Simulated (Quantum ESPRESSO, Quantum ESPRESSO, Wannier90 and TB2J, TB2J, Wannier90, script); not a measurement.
## LiVO2: a test of exchange couplings that could not be completed

Aim: exchange couplings of LiVO2 from a Wannier model, and a test of them on the energies of other orders.

Main program and level: Quantum ESPRESSO, Wannier90 and TB2J; PBE with U = 3.2 eV on V, plane waves, collinear spins.

## (1) The structure

Symmetry: R-3m, No. 166, trigonal system. The conventional cell has a = 2.837 Å, b = 2.837 Å, c = 14.773 Å, α = 90.00°, β = 90.00°, γ = 120.00°. Nearest to Li lie 6 O at 2.12 Å. Nearest to V lie 6 O at 1.98 Å. Nearest to O lie 3 V at 1.98 Å and 3 Li at 2.12 Å. Farther neighbours and most contacts between anions are not listed.

The cell is taken from the Crystallography Open Database. 

## (2) Self-consistent run

Isotropic couplings come from the two spin channels of a collinear state, so this run has no spin–orbit coupling. It also sets the energy scale for the windows.

Starting order: parallel moments.

scf.in

```
&control
  calculation = 'scf', prefix = 'w', outdir = './tmp', pseudo_dir = './pseudo'
/
&system
  ibrav = 0, nat = 4, ntyp = 3
  ecutwfc = 57
  occupations = 'smearing', smearing = 'gauss', degauss = 0.009996
  nbnd = 22
  nspin = 2
  starting_magnetization(2) = 0.231
/
&electrons
  conv_thr = 1e-09, mixing_beta = 0.4, mixing_mode = 'plain', electron_maxstep = 100
/
CELL_PARAMETERS angstrom
 1.41865000 0.81905796 4.92446667
 -1.41865000 0.81905796 4.92446667
 0.00000000 -1.63811592 4.92446667
ATOMIC_SPECIES
 Li 1.0 Li.upf
 V 1.0 V.upf
 O 1.0 O.upf
ATOMIC_POSITIONS crystal
 Li 0.00000000 0.00000000 0.00000000
 V 0.50000000 0.50000000 0.50000000
 O 0.24180000 0.24180000 0.24180000
 O 0.75820000 0.75820000 0.75820000
K_POINTS automatic
 9 9 9 0 0 0
HUBBARD ortho-atomic
 U V-3d 3.2
```

Command:

```console
$ OMP_NUM_THREADS=1 mpirun -n 4 pw.x -nk 4 -in scf.in > scf.out
```

Numbers of over 12 decimals in the logs are rounded to 6 here.

Output:

```text
[excerpt: banner, timings and solver notes left out]
Program PWSCF v.7.5 starts
     bravais-lattice index     =            0
     lattice parameter (alat)  =       9.8073  a.u.
     unit-cell volume          =     231.6845 (a.u.)^3
     number of atoms/cell      =            4
     number of atomic types    =            3
     number of electrons       =        28.00
     number of Kohn-Sham states=           22
     kinetic-energy cutoff     =      57.0000  Ry
     charge density cutoff     =     228.0000  Ry
     scf convergence threshold =      1.0E-09
     mixing beta               =       0.4000
     number of iterations used =            8  plain     mixing
     Exchange-correlation= PBE
                           (   1   4   3   4   0   0   0)
     Hubbard projectors: ortho-atomic
     Hubbard parameters of DFT+U (Dudarev formulation) in eV:
     U(V-3d) =  3.2000
     Internal variables: lda_plus_u =T, lda_plus_u_kind = 0
     Internal variables: orbital_resolved =F, hub_pot_fix =F, apply_U = F
     celldm(1)=   9.807259  celldm(2)=   0.000000  celldm(3)=   0.000000
     celldm(4)=   0.000000  celldm(5)=   0.000000  celldm(6)=   0.000000
     crystal axes: (cart. coord. in units of alat)
               a(1) = (   0.273355   0.157821   0.948878 )
               a(2) = (  -0.273355   0.157821   0.948878 )
               a(3) = (   0.000000  -0.315643   0.948878 )
     reciprocal axes: (cart. coord. in units 2 pi/alat)
               b(1) = (  1.829126  1.056046  0.351292 )
               b(2) = ( -1.829126  1.056046  0.351292 )
               b(3) = (  0.000000 -2.112092  0.351292 )
     PseudoPot. # 1 for Li read from file:
     ./pseudo/Li.upf
     Pseudo is Norm-conserving, Zval =  3.0
     Generated using ONCVPSP code by D. R. Hamann
     PseudoPot. # 2 for V  read from file:
     ./pseudo/V.upf
     Pseudo is Norm-conserving + core correction, Zval = 13.0
     Generated using ONCVPSP code by D. R. Hamann
     PseudoPot. # 3 for O  read from file:
     ./pseudo/O.upf
     Pseudo is Norm-conserving + core correction, Zval =  6.0
     Generated using ONCVPSP code by D. R. Hamann
     atomic species   valence    mass     pseudopotential
     Li                3.00     1.00000     Li( 1.00)
     V                13.00     1.00000     V ( 1.00)
     O                 6.00     1.00000     O ( 1.00)
[... cut ...]
      -0.000  0.348 -0.000  0.000  0.684
     SPIN  2
     eigenvalues:
       0.086  0.086  0.098  0.224  0.224
     eigenvectors (columns):
      -0.000  0.000  1.000  0.000  0.000
       0.448  0.394 -0.000  0.790  0.142
      -0.394  0.448 -0.000 -0.142  0.790
      -0.530  0.603 -0.000  0.106 -0.587
       0.603  0.530 -0.000 -0.587 -0.106
     occupation matrix ns (before diag.):
       0.098 -0.000 -0.000 -0.000 -0.000
      -0.000  0.175 -0.000  0.000 -0.066
      -0.000 -0.000  0.175 -0.066 -0.000
      -0.000  0.000 -0.066  0.135  0.000
      -0.000 -0.066 -0.000  0.000  0.135
     Number of occupied Hubbard levels =    3.3849
     Number of k-points >= 100: set verbosity='high' to print the bands.
     the Fermi energy is    11.8408 ev
!    total energy              =    -228.28458239 Ry
     estimated scf accuracy    <          3.5E-10 Ry
     smearing contrib. (-TS)   =      -0.00000000 Ry
     internal energy E=F+TS    =    -228.28458239 Ry
     The total energy is F=E-TS. E is the sum of the following terms:
     one-electron contribution =     -98.61815207 Ry
     hartree contribution      =      63.03201003 Ry
     xc contribution           =     -43.40983187 Ry
     ewald contribution        =    -149.42725522 Ry
     Hubbard energy            =       0.13864674 Ry
     total magnetization       =     2.00 Bohr mag/cell
     absolute magnetization    =     2.05 Bohr mag/cell
     convergence has been achieved in  15 iterations
     XML data file, charge density, pseudopotentials, collected wavefunctions
     Called by init_run:
     Called by electrons:
     Called by c_bands:
     Called by *egterg:
     Called by h_psi:
                                        0.00s GPU  (    2001 calls)
     General routines
     Parallel routines
     Hubbard U routines
=------------------------------------------------------------------------------=
   JOB DONE.
=------------------------------------------------------------------------------=
=------------------------------------------------------------------------------=
   JOB DONE.
=------------------------------------------------------------------------------=
```

It took 87 s on 4 MPI ranks of Arm Neoverse V1, shared host; 5.8 min of CPU time.

Numbers from this step:

| Property | Result |
| --- | --- |
| Fermi energy | 11.84 eV |
| magnetization | 2 μB |
| absolute magnetization | 2.05 μB |

Spin moment in the sphere by atom:

```csv
atom,spin moment in the sphere (μB)
Li1,0.00
V2,1.51
O3,0.02
O4,0.02
```

The run ends ferromagnetic, in the typed pattern.

## (3) Non-self-consistent run

This interface needs every point of a uniform mesh, without symmetry, and many empty states for the outer window.

nscf.in

```
&control
  calculation = 'nscf', prefix = 'w', outdir = './tmp', pseudo_dir = './pseudo', verbosity = 'low'
/
&system
  ibrav = 0, nat = 4, ntyp = 3
  ecutwfc = 57
  occupations = 'smearing', smearing = 'gauss', degauss = 0.009996
  nbnd = 28
  nspin = 2
  starting_magnetization(2) = 0.231
  nosym = .true., noinv = .true.
/
&electrons
  conv_thr = 1e-09, mixing_beta = 0.4, mixing_mode = 'plain', electron_maxstep = 100, diago_full_acc = .true.
/
CELL_PARAMETERS angstrom
 1.41865000 0.81905796 4.92446667
 -1.41865000 0.81905796 4.92446667
 0.00000000 -1.63811592 4.92446667
ATOMIC_SPECIES
 Li 1.0 Li.upf
 V 1.0 V.upf
 O 1.0 O.upf
ATOMIC_POSITIONS crystal
 Li 0.00000000 0.00000000 0.00000000
 V 0.50000000 0.50000000 0.50000000
 O 0.24180000 0.24180000 0.24180000
 O 0.75820000 0.75820000 0.75820000
K_POINTS crystal
216
 0.0000000000 0.0000000000 0.0000000000 0.00462963
 0.0000000000 0.0000000000 0.1666666667 0.00462963
 0.0000000000 0.0000000000 0.3333333333 0.00462963
 ... (the rest of the uniform mesh)
HUBBARD ortho-atomic
 U V-3d 3.2
```

Command:

```console
$ OMP_NUM_THREADS=1 mpirun -n 4 pw.x -nk 4 -in nscf.in > nscf.out
```

Output:

```text
[excerpt: banner, timings and solver notes left out]
[banner, memory and clock lines left out]
     bravais-lattice index     =            0
     lattice parameter (alat)  =       9.8073  a.u.
     unit-cell volume          =     231.6845 (a.u.)^3
     number of atoms/cell      =            4
     number of atomic types    =            3
     number of electrons       =        28.00
     number of Kohn-Sham states=           28
     kinetic-energy cutoff     =      57.0000  Ry
     charge density cutoff     =     228.0000  Ry
[...]
-0.000 -0.066 -0.000  0.000  0.135
     Number of occupied Hubbard levels =    3.3849
     Atomic wfc used for Hubbard projectors are orthogonalized
     Starting wfcs are   20 randomized atomic wfcs +    8 random wfcs
     Band Structure Calculation
     End of band structure calculation
     Number of k-points >= 100: set verbosity='high' to print the bands.
     the Fermi energy is    11.8910 ev
     (compare with:    11.8408 eV, computed in scf)
     XML data file, pseudopotentials, collected wavefunctions
                                        0.00s GPU  (    3391 calls)
     Hubbard U routines
     Hubbard U routines
```

Elapsed: 1.9 min, on 4 MPI ranks.

## (4) The interface to Wannier90, spin up

Overlaps and projections are written for Wannier90; the same call with spin_component = 'down' serves the other channel.

pw2wan.in

```
&inputpp
  outdir = './tmp', prefix = 'w', seedname = 'w_up'
  write_mmn = .true., write_amn = .true., spin_component = 'up'
/
```

Command:

```console
$ OMP_NUM_THREADS=1 mpirun -n 4 pw2wannier90.x -in pw2wan.in > pw2wannier90_up.out
```

Output:

```text
[excerpt: banner, timings and solver notes left out]
[banner, memory and clock lines left out]
     Reading nscf_save data
     ./tmp/w.save/
     IMPORTANT: XC functional enforced from input :
     Exchange-correlation= PBE
                           (   1   4   3   4   0   0   0)
     Any further DFT definition will be discarded
     Please, verify this is what you really want
     Check: negative core charge=   -0.000063
     Reading collected, re-writing distributed wavefunctions
      Spin CASE ( up )
  Wannier mode is: standalone
  -----------------
  *** Reading nnkp
[...]
0.000000    0.000000    1.423317  2  1  1    1.000000
[... cut ...]
  Reading data about k-point neighbours
  All neighbours are found
  Opening pp-files
  *** Compute  A projections
  Number of local k points =      432
     431     432
  AMN calculated
  ---------------
  *** Compute  M
  ---------------
  Number of local k points =      432
     431     432
  MMN calculated
  *** Orbital terms are not computed
  *** SHC terms are not computed
  ----------------
  *** Write bands
  ----------------
  *** Plot info is not printed
  *** Parity info is not printed
  ------------
  *** Stop pp
  ------------
     Internal routines:
     Internal routines:
```

Run time: 21 s. Hardware: 4 MPI ranks.

## (5) Subspace and localisation, spin up

Wannier90 first disentangles the subspace, then fixes the gauge.

w_up.win

```
num_wann = 14
num_bands = 23
exclude_bands = 1-5
dis_win_max = 32.09
dis_froz_max = 14.84
dis_num_iter = 200
dis_conv_tol = 1e-7
dis_mix_ratio = 0.8
num_iter = 100
conv_tol = 1e-6
conv_window = 4
num_print_cycles = 50
guiding_centres = true
write_hr = true
write_xyz = true
begin projections
f=0.500000,0.500000,0.500000:s;d
f=0.241800,0.241800,0.241800:s;p
f=0.758200,0.758200,0.758200:s;p
end projections
begin unit_cell_cart
ang
 1.41865000 0.81905796 4.92446667
 -1.41865000 0.81905796 4.92446667
 0.00000000 -1.63811592 4.92446667
end unit_cell_cart
begin atoms_frac
Li 0.00000000 0.00000000 0.00000000
V 0.50000000 0.50000000 0.50000000
O 0.24180000 0.24180000 0.24180000
O 0.75820000 0.75820000 0.75820000
end atoms_frac
mp_grid = 6 6 6
begin kpoints
 0.0000000000 0.0000000000 0.0000000000
 0.0000000000 0.0000000000 0.1666666667
 0.0000000000 0.0000000000 0.3333333333
 ... (the rest of the uniform mesh)
end kpoints
```

Command:

```console
$ OMP_NUM_THREADS=1 mpirun -n 4 wannier90.x w_up > wannier90_up.out
```

Output:

```text
[excerpt: banners, tables of k-points and intermediate centres left out]
                                    SYSTEM
                                    ------
                              Lattice Vectors (Ang)
                    a_1     1.418650   0.819058   4.924467
                    a_2    -1.418650   0.819058   4.924467
                    a_3     0.000000  -1.638116   4.924467
                   Unit Cell Volume:      34.33210  (Ang^3)
                        Reciprocal-Space Vectors (Ang^-1)
                    b_1     2.214495   1.278539   0.425304
[...]
 All done: wannier90 exiting
```

Numbers from this step:

| Property | Result |
| --- | --- |
| gauge-invariant spread | 8.534 Å² |
| diagonal spread | 0.001381 Å² |
| off-diagonal spread | 1.198 Å² |
| total spread | 9.734 Å² |

Interpolated by postw90 (geninterp) along a path through the zone, the model misses the run's bands near the Fermi energy by 3.5 meV r.m.s. (10 meV at most).

## (6) Wannier90, spin down

w_dn.win is the same file as w_up.win; the overlaps are those of the other spin channel.

Command:

```console
$ OMP_NUM_THREADS=1 mpirun -n 4 wannier90.x w_dn > wannier90_dn.out
```

Output:

```text
[excerpt: banners, tables of k-points and intermediate centres left out]
                                    SYSTEM
                                    ------
                              Lattice Vectors (Ang)
                    a_1     1.418650   0.819058   4.924467
                    a_2    -1.418650   0.819058   4.924467
                    a_3     0.000000  -1.638116   4.924467
                   Unit Cell Volume:      34.33210  (Ang^3)
                        Reciprocal-Space Vectors (Ang^-1)
                    b_1     2.214495   1.278539   0.425304
[...]
 All done: wannier90 exiting
```

Numbers from this step:

```
gauge-invariant spread : 8.823 Å²
diagonal spread        : 0.001290 Å²
off-diagonal spread    : 1.205 Å²
total spread           : 10.03 Å²
```

No band of this channel lies in the window of the check, so nothing was compared.

## (7) Couplings by TB2J

Command:

```console
$ OMP_NUM_THREADS=1 wann2J.py --posfile POSCAR --efermi 11.8408 --kmesh 9 9 9 --elements V --prefix_up w_up --prefix_down w_dn --emin -21.6 --nz 60 --rcut 8 --np 1 --output_path TB2J_results > tb2j.out
```

Output:

```text
TB2J version 0.9.22
Copyright (C) 2018-2026  TB2J group.
This software is distributed with the 2-Clause BSD License, without any warranty. For more details, see the LICENSE file delivered with this software.
Reading atomic structure from file ./POSCAR.
Reading Wannier90 hamiltonian: spin up.
Reading Wannier90 hamiltonian: spin down.
Starting to calculate exchange.
Using CPU for calculation.
starting to prepare eigenvalues and eigenvectors for 729 k-points...
Finished preparing eigenvalues and eigenvectors.
starting to prepare eigenvalues and eigenvectors for 729 k-points...
Finished preparing eigenvalues and eigenvectors.
A gap is found at -20.882894, set emin to it.
Green's function Calculation started.
All calculation finished. The results are in TB2J_results directory.
```

The first shells as TB2J gives them (meV; mean, least and largest), not tested:

```csv
pair,distance (Å),pairs,mean,least,largest
V-V,2.837,6,-4.74,-4.74,-4.73
V-V,4.914,6,-0.841,-0.844,-0.840
V-V,5.190,6,-0.0741,-0.0743,-0.074
V-V,5.675,6,-0.554,-0.556,-0.549
V-V,5.915,6,-0.0163,-0.0164,-0.016
```

(Part 1 of 2 ends here.)

[Logs and program files are shortened in this print: banners, set-up blocks, solver, clock and traceback lines can be left out without a mark of their own.]

[Logs are printed without paths, hosts, clocks, repeated set-up lines and the standing remarks that a program may print on its own settings, such as how far it seeks lower states.]

[Hosts, paths, dates, database ids (printed as entryN), source tags and the programs' standing remarks are cut or masked in the printed files.]

[Where a cell is said to come from a database of computed structures, the database is the Materials Project.]

[Lattice constants of own cells that a recipe calls measured were typed without a cited source.]
